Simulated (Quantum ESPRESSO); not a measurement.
# Bands by layer and vacuum level of the (100) face of LiPb (slab Li4Pb3), part 4 of 10

How far below the vacuum do the levels of the (100) face of LiPb (slab Li4Pb3) lie, and where along the normal do they sit?

Quantum ESPRESSO 7.5; DFT, PBEsol, plane waves, ultrasoft GBRV pseudopotentials, scalar-relativistic (the session's first sound run).

So far, work function, upper face (eV): step 5 (planar potential and vacuum level) 2.84.

## Step 6: Projected DOS and spectra

projwfc.x splits the states by atom and shell, which the spectra need, since each shell has its own cross section.

Input file projwfc.in:

```
&projwfc
  prefix = 'pes'
  outdir = './tmp'
  filpdos = 'pes'
  ngauss = 0
  degauss = 0.01102
  DeltaE = 0.05
  Emin = -27.54
  Emax = 14.46
/
```

Started as:

```sh
$ OMP_NUM_THREADS=1 mpirun -n 4 projwfc.x -in projwfc.in > projwfc.out
```

What it wrote:

```text
[banner, memory and clock lines left out]
Program PROJWFC v.7.5 starts

          URL

     ./tmp/pes.save/

     IMPORTANT: XC functional enforced from input :
     Exchange-correlation= PBESOL
                           (   1   4  10   8   0   0   0)
     Any further DFT definition will be discarded
     Please, verify this is what you really want

     Check: negative core charge=   -0.000007

     negative rho (up, down):  4.908E-02 0.000E+00

     Gaussian broadening (read from input): ngauss,degauss=   0    0.011020

     Calling projwave ....
     one sub-group per band group will be used

     linear algebra parallelized on   4 procs

  Problem Sizes
  natomwfc =           47
  nx       =           24
  nbnd     =           37
  nkstot   =           21
  npwx     =         2195
  nkb      =           90

     Atomic states used for projection
     (read from pseudopotential files):

     state #   1: atom   1 (Li ), wfc  1 (l=0 m= 1)
     state #   2: atom   1 (Li ), wfc  2 (l=0 m= 1)
     state #   3: atom   1 (Li ), wfc  3 (l=1 m= 1)
     state #   4: atom   1 (Li ), wfc  3 (l=1 m= 2)
     state #   5: atom   1 (Li ), wfc  3 (l=1 m= 3)
     state #   6: atom   2 (Pb ), wfc  1 (l=2 m= 1)
     state #   7: atom   2 (Pb ), wfc  1 (l=2 m= 2)
     state #   8: atom   2 (Pb ), wfc  1 (l=2 m= 3)
     state #   9: atom   2 (Pb ), wfc  1 (l=2 m= 4)
     state #  10: atom   2 (Pb ), wfc  1 (l=2 m= 5)
     state #  11: atom   2 (Pb ), wfc  2 (l=0 m= 1)
     state #  12: atom   2 (Pb ), wfc  3 (l=1 m= 1)
     state #  13: atom   2 (Pb ), wfc  3 (l=1 m= 2)
     state #  14: atom   2 (Pb ), wfc  3 (l=1 m= 3)
     state #  15: atom   3 (Li ), wfc  1 (l=0 m= 1)
     state #  16: atom   3 (Li ), wfc  2 (l=0 m= 1)
     state #  17: atom   3 (Li ), wfc  3 (l=1 m= 1)
     state #  18: atom   3 (Li ), wfc  3 (l=1 m= 2)
     state #  19: atom   3 (Li ), wfc  3 (l=1 m= 3)
     state #  20: atom   4 (Pb ), wfc  1 (l=2 m= 1)
     state #  21: atom   4 (Pb ), wfc  1 (l=2 m= 2)
     state #  22: atom   4 (Pb ), wfc  1 (l=2 m= 3)
     state #  23: atom   4 (Pb ), wfc  1 (l=2 m= 4)
     state #  24: atom   4 (Pb ), wfc  1 (l=2 m= 5)
     state #  25: atom   4 (Pb ), wfc  2 (l=0 m= 1)
     state #  26: atom   4 (Pb ), wfc  3 (l=1 m= 1)
[...]
state #  29: atom   5 (Li ), wfc  1 (l=0 m= 1)
     state #  30: atom   5 (Li ), wfc  2 (l=0 m= 1)
     state #  31: atom   5 (Li ), wfc  3 (l=1 m= 1)
     state #  32: atom   5 (Li ), wfc  3 (l=1 m= 2)
     state #  33: atom   5 (Li ), wfc  3 (l=1 m= 3)
[...]
state #  35: atom   6 (Pb ), wfc  1 (l=2 m= 2)
     state #  36: atom   6 (Pb ), wfc  1 (l=2 m= 3)
     state #  37: atom   6 (Pb ), wfc  1 (l=2 m= 4)
     state #  38: atom   6 (Pb ), wfc  1 (l=2 m= 5)
     state #  39: atom   6 (Pb ), wfc  2 (l=0 m= 1)
     state #  40: atom   6 (Pb ), wfc  3 (l=1 m= 1)
     state #  41: atom   6 (Pb ), wfc  3 (l=1 m= 2)
     state #  42: atom   6 (Pb ), wfc  3 (l=1 m= 3)
     state #  43: atom   7 (Li ), wfc  1 (l=0 m= 1)
     state #  44: atom   7 (Li ), wfc  2 (l=0 m= 1)
     state #  45: atom   7 (Li ), wfc  3 (l=1 m= 1)
     state #  46: atom   7 (Li ), wfc  3 (l=1 m= 2)
     state #  47: atom   7 (Li ), wfc  3 (l=1 m= 3)

 k =   0.0000000000  0.0000000000  0.0000000000
==== e(   1) =   -44.10662 eV ====
     psi = 0.492*[#   1]+0.492*[#  43]+0.004*[#  12]+0.004*[#  40]+0.002*[#  17]
          +0.002*[#  31]+0.001*[#  16]+0.001*[#  30]
    |psi|^2 = 1.000
==== e(   2) =   -44.10662 eV ====
     psi = 0.491*[#   1]+0.491*[#  43]+0.004*[#  12]+0.004*[#  40]+0.003*[#  17]
          +0.003*[#  31]
    |psi|^2 = 1.000
==== e(   3) =   -43.47849 eV ====
     psi = 0.491*[#  15]+0.491*[#  29]+0.003*[#  12]+0.003*[#  40]+0.002*[#   3]
          +0.002*[#  45]+0.002*[#  17]+0.002*[#  31]+0.001*[#   2]+0.001*[#  44]

    |psi|^2 = 1.000
==== e(   4) =   -43.47786 eV ====
     psi = 0.487*[#  15]+0.487*[#  29]+0.012*[#  26]+0.003*[#  12]+0.003*[#  40]
          +0.001*[#   3]+0.001*[#  45]+0.001*[#  17]+0.001*[#  31]
    |psi|^2 = 1.000
==== e(   5) =   -14.35669 eV ====
     psi = 0.992*[#  23]+0.004*[#   9]+0.004*[#  37]
    |psi|^2 = 1.000
==== e(   6) =   -14.31020 eV ====
     psi = 0.769*[#  20]+0.114*[#   6]+0.114*[#  34]
    |psi|^2 = 1.000
==== e(   7) =   -14.28781 eV ====
     psi = 0.500*[#   9]+0.500*[#  37]
    |psi|^2 = 1.000
==== e(   8) =   -14.28729 eV ====
     psi = 0.496*[#   9]+0.496*[#  37]+0.007*[#  23]
    |psi|^2 = 1.000
==== e(   9) =   -14.17558 eV ====
     psi = 0.461*[#  21]+0.461*[#  22]+0.019*[#   7]+0.019*[#   8]+0.019*[#  35]
          +0.019*[#  36]
    |psi|^2 = 1.000
==== e(  10) =   -14.17558 eV ====
     psi = 0.461*[#  21]+0.461*[#  22]+0.019*[#   7]+0.019*[#   8]+0.019*[#  35]
          +0.019*[#  36]
    |psi|^2 = 1.000
==== e(  11) =   -14.15096 eV ====
     psi = 0.496*[#   6]+0.496*[#  34]+0.002*[#   3]+0.002*[#  45]+0.001*[#  26]

    |psi|^2 = 1.000
==== e(  12) =   -14.11638 eV ====
     psi = 0.998*[#  24]+0.001*[#  10]+0.001*[#  38]
    |psi|^2 = 1.000
==== e(  13) =   -14.10472 eV ====
     psi = 0.382*[#   6]+0.382*[#  34]+0.224*[#  20]+0.004*[#  17]+0.004*[#  31]
          +0.002*[#   3]+0.002*[#  45]
    |psi|^2 = 1.000
==== e(  14) =   -14.06571 eV ====
     psi = 0.249*[#   7]+0.249*[#   8]+0.249*[#  35]+0.249*[#  36]
    |psi|^2 = 1.000
==== e(  15) =   -14.06571 eV ====
     psi = 0.249*[#   7]+0.249*[#   8]+0.249*[#  35]+0.249*[#  36]
    |psi|^2 = 1.000
==== e(  16) =   -14.05657 eV ====
     psi = 0.231*[#   7]+0.231*[#   8]+0.231*[#  35]+0.231*[#  36]+0.038*[#  21]
          +0.038*[#  22]
    |psi|^2 = 1.000
[...]
psi = 0.231*[#   7]+0.231*[#   8]+0.231*[#  35]+0.231*[#  36]+0.038*[#  21]
          +0.038*[#  22]
[...]
psi = 0.500*[#  10]+0.500*[#  38]
[...]
psi = 0.499*[#  10]+0.499*[#  38]+0.002*[#  24]
[...]
psi = 0.256*[#  25]+0.160*[#  16]+0.160*[#  30]+0.117*[#  11]+0.117*[#  39]
          +0.045*[#   2]+0.045*[#  44]+0.032*[#   3]+0.032*[#  45]+0.009*[#  17]
          +0.009*[#  31]+0.006*[#  12]+0.006*[#  40]+0.003*[#  15]+0.003*[#  29]

[...]
psi = 0.234*[#  11]+0.234*[#  39]+0.078*[#   2]+0.078*[#  44]+0.070*[#  17]
          +0.070*[#  31]+0.050*[#  16]+0.050*[#  30]+0.050*[#   3]+0.050*[#  45]
          +0.026*[#  26]+0.002*[#  15]+0.002*[#  29]+0.002*[#   1]+0.002*[#  43]
          +0.001*[#   6]+0.001*[#  34]
[...]
psi = 0.232*[#  25]+0.181*[#  17]+0.181*[#  31]+0.126*[#  11]+0.126*[#  39]
          +0.040*[#   2]+0.040*[#  44]+0.020*[#   3]+0.020*[#  45]+0.008*[#  12]
[...]
k =   0.0000000000  0.3000000000  0.0000000000
[...]
psi = 0.490*[#  15]+0.490*[#  29]+0.004*[#  26]
[...]
+0.002*[#   6]+0.002*[#  34]
[...]
psi = 0.994*[#  24]+0.002*[#  10]+0.002*[#  38]
[...]
psi = 0.249*[#   7]+0.249*[#   8]+0.249*[#  35]+0.249*[#  36]
[...]
+0.049*[#  22]+0.001*[#   2]+0.001*[#  44]
[...]
psi = 0.499*[#  10]+0.499*[#  38]
[...]
psi = 0.497*[#  10]+0.497*[#  38]+0.004*[#  24]
[...]
psi = 0.378*[#   6]+0.378*[#  34]+0.119*[#   9]+0.119*[#  37]
[...]
psi = 0.250*[#   7]+0.250*[#   8]+0.250*[#  35]+0.250*[#  36]
[...]
+0.001*[#   1]+0.001*[#  43]
[...]
+0.002*[#  31]+0.001*[#   1]+0.001*[#  43]
[...]
k =   0.0000000000  0.4000000000  0.0000000000
[...]
psi = 0.324*[#   9]+0.324*[#  37]+0.173*[#   6]+0.173*[#  34]
[...]
psi = 0.993*[#  24]+0.003*[#  10]+0.003*[#  38]
[...]
psi = 0.498*[#  10]+0.498*[#  38]
[...]
psi = 0.496*[#  10]+0.496*[#  38]+0.005*[#  24]
[...]
psi = 0.250*[#   7]+0.250*[#   8]+0.250*[#  35]+0.250*[#  36]
[...]
psi = 0.326*[#   6]+0.326*[#  34]+0.172*[#   9]+0.172*[#  37]
[...]
k =   0.0000000000 -0.5000000000  0.0000000000
[...]
psi = 0.309*[#   9]+0.309*[#  37]+0.189*[#   6]+0.189*[#  34]
[...]
psi = 0.992*[#  24]+0.003*[#  10]+0.003*[#  38]
[...]
psi = 0.498*[#  10]+0.498*[#  38]
[...]
psi = 0.496*[#  10]+0.496*[#  38]+0.006*[#  24]
[...]
psi = 0.250*[#   7]+0.250*[#   8]+0.250*[#  35]+0.250*[#  36]
[...]
k =   0.1000000000  0.1000000000  0.0000000000
[...]
psi = 0.992*[#  23]+0.003*[#   9]+0.003*[#  37]
[...]
psi = 0.767*[#  20]+0.115*[#   6]+0.115*[#  34]
[...]
psi = 0.499*[#   9]+0.499*[#  37]
[...]
psi = 0.496*[#   9]+0.496*[#  37]+0.007*[#  23]
[...]
psi = 0.996*[#  24]+0.001*[#  10]+0.001*[#  38]
[...]
psi = 0.497*[#  10]+0.497*[#  38]
[...]
k =   0.1000000000  0.2000000000  0.0000000000
[...]
psi = 0.995*[#  24]+0.002*[#  10]+0.002*[#  38]
[...]
k =   0.1000000000  0.3000000000  0.0000000000
[...]
psi = 0.249*[#   7]+0.249*[#   8]+0.249*[#  35]+0.249*[#  36]
[...]
psi = 0.497*[#  10]+0.497*[#  38]
[...]
psi = 0.496*[#  10]+0.496*[#  38]+0.004*[#  24]
[...]
psi = 0.249*[#   7]+0.249*[#   8]+0.249*[#  35]+0.249*[#  36]
[...]
k =   0.1000000000  0.4000000000  0.0000000000
[...]
psi = 0.992*[#  24]+0.003*[#  10]+0.003*[#  38]
[...]
psi = 0.497*[#  10]+0.497*[#  38]
[...]
psi = 0.495*[#  10]+0.495*[#  38]+0.005*[#  24]
[...]
psi = 0.249*[#   7]+0.249*[#   8]+0.249*[#  35]+0.249*[#  36]
[...]
psi = 0.317*[#   6]+0.317*[#  34]+0.180*[#   9]+0.180*[#  37]
[...]
[... cut ...]
[...]
psi = 0.249*[#   7]+0.249*[#   8]+0.249*[#  35]+0.249*[#  36]
[...]
psi = 0.249*[#   7]+0.249*[#   8]+0.249*[#  35]+0.249*[#  36]
[...]
+0.004*[#  17]+0.004*[#  31]+0.003*[#  15]+0.003*[#  29]
[...]
+0.033*[#  32]+0.033*[#  33]+0.002*[#   9]+0.002*[#  37]
[...]
+0.006*[#   5]+0.006*[#  46]+0.006*[#  47]
[...]
k =   0.2000000000  0.3000000000  0.0000000000
[...]
+0.001*[#   2]+0.001*[#  44]
[...]
+0.001*[#   2]+0.001*[#  44]
[...]
+0.002*[#  19]+0.002*[#  32]+0.002*[#  33]
[...]
+0.001*[#  18]+0.001*[#  19]+0.001*[#  32]+0.001*[#  33]
[...]
+0.004*[#  37]+0.003*[#  24]
[...]
+0.024*[#  36]+0.001*[#  16]+0.001*[#  30]
[...]
psi = 0.986*[#  24]+0.004*[#  23]+0.002*[#  10]+0.002*[#  38]
[...]
+0.002*[#   9]+0.002*[#  37]+0.001*[#  27]+0.001*[#  28]
[...]
+0.010*[#  34]
[...]
psi = 0.493*[#  10]+0.493*[#  38]+0.004*[#  24]+0.002*[#  20]
[...]
+0.086*[#  36]+0.035*[#  20]+0.011*[#   6]+0.011*[#  34]
[...]
+0.043*[#  22]+0.001*[#   6]+0.001*[#  34]
[...]
+0.001*[#  38]
[...]
+0.010*[#  23]
[...]
+0.002*[#  15]+0.002*[#  17]+0.002*[#  29]+0.002*[#  31]
[...]
+0.001*[#  29]+0.001*[#  43]
[...]
+0.001*[#  31]
[...]
+0.001*[#  17]+0.001*[#  31]+0.001*[#  23]
[...]
+0.013*[#  32]+0.013*[#  33]
[...]
+0.001*[#  20]
[...]
+0.001*[#   3]+0.001*[#  45]+0.001*[#   1]+0.001*[#  43]
[...]
+0.007*[#  47]+0.004*[#   3]+0.004*[#  45]
[...]
+0.010*[#  45]+0.008*[#  12]+0.008*[#  40]
[...]
+0.009*[#  33]
[...]
|psi|^2 = 0.985
==== e(  32) =     4.79011 eV ====
     psi = 0.262*[#   3]+0.262*[#  45]+0.069*[#  12]+0.069*[#  40]+0.053*[#   2]
[...]
+0.003*[#  31]+0.003*[#  16]+0.003*[#  30]
    |psi|^2 = 0.943
==== e(  33) =     5.66890 eV ====
     psi = 0.155*[#   3]+0.155*[#  45]+0.103*[#  12]+0.103*[#  40]+0.100*[#  26]
[...]
+0.005*[#  39]
    |psi|^2 = 0.888
==== e(  34) =     6.30063 eV ====
     psi = 0.089*[#  18]+0.089*[#  19]+0.089*[#  32]+0.089*[#  33]+0.070*[#   4]
[...]
+0.010*[#  12]+0.010*[#  40]+0.002*[#  17]+0.002*[#  31]
    |psi|^2 = 0.903
==== e(  35) =     6.56662 eV ====
     psi = 0.008*[#   2]+0.008*[#  44]+0.004*[#   4]+0.004*[#   5]+0.004*[#  46]
[...]
+0.001*[#  27]+0.001*[#  28]
    |psi|^2 = 0.068
==== e(  36) =     7.26252 eV ====
     psi = 0.114*[#   4]+0.114*[#   5]+0.114*[#  46]+0.114*[#  47]+0.066*[#   2]
[...]
+0.026*[#  32]+0.026*[#  33]+0.019*[#  13]+0.019*[#  14]+0.019*[#  41]
          +0.019*[#  42]+0.018*[#  16]+0.018*[#  30]+0.010*[#  17]+0.010*[#  31]
          +0.007*[#  11]+0.007*[#  39]+0.001*[#  25]+0.001*[#   1]+0.001*[#   3]
          +0.001*[#  43]+0.001*[#  45]
    |psi|^2 = 0.913
==== e(  37) =     7.64521 eV ====
     psi = 0.029*[#  12]+0.029*[#  40]+0.028*[#  26]+0.014*[#   2]+0.014*[#  44]
          +0.011*[#   3]+0.011*[#  45]+0.011*[#  18]+0.011*[#  19]+0.011*[#  32]
          +0.011*[#  33]+0.001*[#  13]+0.001*[#  14]+0.001*[#  41]+0.001*[#  42]
          +0.001*[#  17]+0.001*[#  31]+0.001*[#   4]+0.001*[#   5]+0.001*[#  46]
          +0.001*[#  47]
    |psi|^2 = 0.190

 k =   0.2000000000  0.4000000000  0.0000000000
==== e(   1) =   -44.10521 eV ====
     psi = 0.492*[#   1]+0.492*[#  43]+0.001*[#   2]+0.001*[#  13]+0.001*[#  14]
          +0.001*[#  41]+0.001*[#  42]+0.001*[#  44]+0.001*[#   4]+0.001*[#   5]
          +0.001*[#  46]+0.001*[#  47]
    |psi|^2 = 1.000
==== e(   2) =   -44.10521 eV ====
     psi = 0.492*[#   1]+0.492*[#  43]+0.001*[#   2]+0.001*[#  13]+0.001*[#  14]
          +0.001*[#  41]+0.001*[#  42]+0.001*[#  44]+0.001*[#   4]+0.001*[#   5]
```

Wall time 1.9 s (4 MPI ranks of Intel Xeon Platinum 8488C (Sapphire Rapids), shared host); 6.7 s of CPU time.

Numbers from this step:

```
zero of energy                                 : Fermi level
share of occupied states in no projected shell : 0.0012 of the occupied states in the window
DOS at the Fermi level                         : 2.564 states/eV/cell
```

The DOS has structure finer than the step of the table below, so its rows give means over 1 eV, whole bins alone (the curve runs from -18.7 to 3.38 eV). Peaks (eV: height): total -16.6: 84.1; Pb 6p -2.6: 1.98, -2.1: 2.47, -0.8: 2.08, 2.9: 1.96; Pb 6s -8.2: 1.59, -7.5: 1.52, -0.8: 0.369, 0.8: 0.369; Li 2p -9.0: 0.986, -2.2: 0.963, -0.3: 0.889, 2.8: 2.94; Li 2s -3.0: 0.336, -1.7: 0.297, 0.1: 0.279, 2.6: 1.10.

The DOS by E, zero at the Fermi level; means over each step; values in states/eV/cell:

| E (eV) | total | Pb 6p | Pb 6s | Li 2p | Li 2s | Pb 5d |
| --- | --- | --- | --- | --- | --- | --- |
| -18 | 0 | 0 | 0 | 0 | 0 | 0 |
| -17 | 22.0 | 0.0154 | 0.00352 | 0.0554 | 0.0197 | 21.9 |
| -16 | 7.97 | 0.00584 | 0.00104 | 0.0162 | 0.00361 | 7.94 |
| -15 | 0 | 0 | 0 | 0 | 0 | 0 |
| -14 | 0 | 0 | 0 | 0 | 0 | 0 |
| -13 | 0 | 0 | 0 | 0 | 0 | 0 |
| -12 | 0 | 0 | 0 | 0 | 0 | 0 |
| -11 | 0.00460 | 8.3e-5 | 0.00224 | 5.0e-4 | 0.00178 | 0 |
| -10 | 0.795 | 0.0347 | 0.380 | 0.198 | 0.182 | 8.9e-4 |
| -9 | 2.14 | 0.103 | 1.13 | 0.754 | 0.149 | 0.00839 |
| -8 | 2.04 | 0.112 | 1.36 | 0.525 | 0.0328 | 0.00668 |
| -7 | 0.873 | 0.0579 | 0.712 | 0.0977 | 0.00237 | 0.00150 |
| -6 | 0.143 | 0.00749 | 0.131 | 0.00423 | 5.2e-5 | 0 |
| -5 | 0 | 0 | 0 | 0 | 0 | 0 |
| -4 | 0.231 | 0.168 | 6.1e-4 | 0.0226 | 0.0398 | 2.0e-4 |
| -3 | 2.28 | 1.54 | 0.0375 | 0.436 | 0.259 | 0.00444 |
| -2 | 3.27 | 2.10 | 0.133 | 0.783 | 0.229 | 0.00859 |
| -1 | 2.81 | 1.74 | 0.245 | 0.645 | 0.152 | 0.00810 |
| 0 | 2.48 | 1.34 | 0.227 | 0.671 | 0.208 | 0.00728 |
| 1 | 2.59 | 1.25 | 0.286 | 0.807 | 0.191 | 0.00608 |
| 2 | 3.44 | 1.20 | 0.169 | 1.44 | 0.493 | 0.00812 |

Sums over each group's atoms; a table of it gives point samples, which can step over narrow peaks. DOS of the group against E, zero at the Fermi level; 7 of 15 lines; values in states/eV:

| E (eV) | layer 2: Pb 6p | other layers: Pb 6p | middle: Pb 6p | other layers: Li 2p | middle: Pb 6s | layer 2: Pb 6s | other layers: Pb 6s |
| --- | --- | --- | --- | --- | --- | --- | --- |
| -18 | 0 | 0 | 0 | 0 | 0 | 0 | 0 |
| -17 | 0.00115 | 0.00115 | 0.00180 | 0.00659 | 3.9e-4 | 2.3e-4 | 2.3e-4 |
| -16 | 2.0e-5 | 2.0e-5 | 1.3e-5 | 4.2e-5 | 2.4e-6 | 2.7e-6 | 2.7e-6 |
| -15 | 0 | 0 | 0 | 0 | 0 | 0 | 0 |
| -14 | 0 | 0 | 0 | 0 | 0 | 0 | 0 |
| -13 | 0 | 0 | 0 | 0 | 0 | 0 | 0 |
| -12 | 0 | 0 | 0 | 0 | 0 | 0 | 0 |
| -11 | 0 | 0 | 0 | 0 | 0 | 0 | 0 |
| -10 | 0.00922 | 0.00922 | 0.0149 | 0.0901 | 0.165 | 0.104 | 0.104 |
| -9 | 0.0359 | 0.0359 | 0.0377 | 0.445 | 0.439 | 0.409 | 0.409 |
| -8 | 0.0353 | 0.0353 | 0.0409 | 0.248 | 0.404 | 0.434 | 0.434 |
| -7 | 0.0190 | 0.0190 | 0.0267 | 0.0424 | 0.231 | 0.248 | 0.248 |
| -6 | 0.00158 | 0.00158 | 7.9e-4 | 7.3e-4 | 0.0456 | 0.0277 | 0.0277 |
| -5 | 0 | 0 | 0 | 0 | 0 | 0 | 0 |
| -4 | 0.0275 | 0.0275 | 0.0467 | 0.00441 | 0 | 0 | 0 |
| -3 | 0.563 | 0.563 | 0.531 | 0.229 | 0.00647 | 0.0166 | 0.0166 |
| -2 | 0.758 | 0.758 | 0.779 | 0.401 | 0.0585 | 0.0459 | 0.0459 |
| -1 | 0.555 | 0.555 | 0.552 | 0.279 | 0.143 | 0.0655 | 0.0655 |
| 0 | 0.456 | 0.456 | 0.389 | 0.340 | 0.0690 | 0.0641 | 0.0641 |
| 1 | 0.402 | 0.402 | 0.459 | 0.403 | 0.0871 | 0.106 | 0.106 |
| 2 | 0.381 | 0.381 | 0.270 | 0.640 | 0.0435 | 0.0429 | 0.0429 |
| 3 | 0.496 | 0.496 | 0.596 | 1.03 | 0.0517 | 0.0546 | 0.0546 |

Simulated valence spectra by photon energy, shown to 13 eV, since a deeper line would dwarf them at some energies; the 100 % can be that line's tail at the edge; this run's widths, added to any smearing of the DOS itself: Gaussian 0.2 eV, Lorentzian 0.05 eV. Table of intensity by binding energy, zero at the Fermi level; values in % of the maximum within 13 eV:

| binding energy (eV) | 21.2 eV | 60 eV | 1486.7 eV | 5414.7 eV |
| --- | --- | --- | --- | --- |
| -1.0 | 0.479 | 1.32 | 0.770 | 0.619 |
| -0.5 | 1.08 | 2.00 | 1.38 | 1.21 |
| 0.0 | 31.8 | 35.1 | 31.0 | 30.4 |
| 0.5 | 73.6 | 76.6 | 74.9 | 74.3 |
| 1.0 | 73.9 | 75.0 | 75.5 | 75.0 |
| 1.5 | 81.5 | 86.6 | 73.4 | 72.1 |
| 2.0 | 96.8 | 98.1 | 85.9 | 84.9 |
| 2.5 | 74.0 | 71.1 | 63.8 | 63.2 |
| 3.0 | 72.7 | 75.1 | 59.2 | 58.5 |
| 3.5 | 34.5 | 36.2 | 27.3 | 26.9 |
| 4.0 | 5.28 | 6.50 | 4.76 | 4.48 |
| 4.5 | 0.584 | 2.32 | 1.26 | 0.946 |
| 5.0 | 0.359 | 2.25 | 1.21 | 0.869 |
| 5.5 | 0.300 | 2.36 | 1.43 | 1.07 |
| 6.0 | 1.26 | 3.10 | 8.03 | 7.83 |
| 6.5 | 3.84 | 5.07 | 22.4 | 22.5 |
| 7.0 | 9.03 | 9.71 | 49.4 | 50.0 |
| 7.5 | 16.2 | 17.9 | 89.4 | 90.5 |
| 8.0 | 16.9 | 22.1 | 86.0 | 86.3 |
| 8.5 | 19.4 | 30.1 | 92.3 | 91.9 |
| 9.0 | 20.3 | 35.7 | 86.7 | 85.9 |
| 9.5 | 14.9 | 27.3 | 51.6 | 51.1 |
| 10.0 | 8.75 | 18.7 | 27.4 | 26.7 |
| 10.5 | 1.60 | 9.33 | 6.75 | 5.59 |
| 11.0 | 0.157 | 8.38 | 3.40 | 1.95 |
| 11.5 | - | 9.98 | 3.80 | 2.05 |
| 12.0 | - | 12.2 | 4.52 | 2.36 |
| 12.5 | - | 15.4 | 5.60 | 2.88 |

(Continued in part 5 of 10.)

[Logs are printed without paths, hosts, clocks, repeated set-up lines and the standing remarks that a program may print on its own settings, such as how far it seeks lower states.]

[Hosts, paths, dates, database ids (printed as entryN), source tags and the programs' standing remarks are cut or masked in the printed files.]

[Maps of the electrostatic potential energy from the unnamed code leave out the sawtooth potential of an applied field or a dipole correction, so their vacuum need not be flat; work functions include it.]
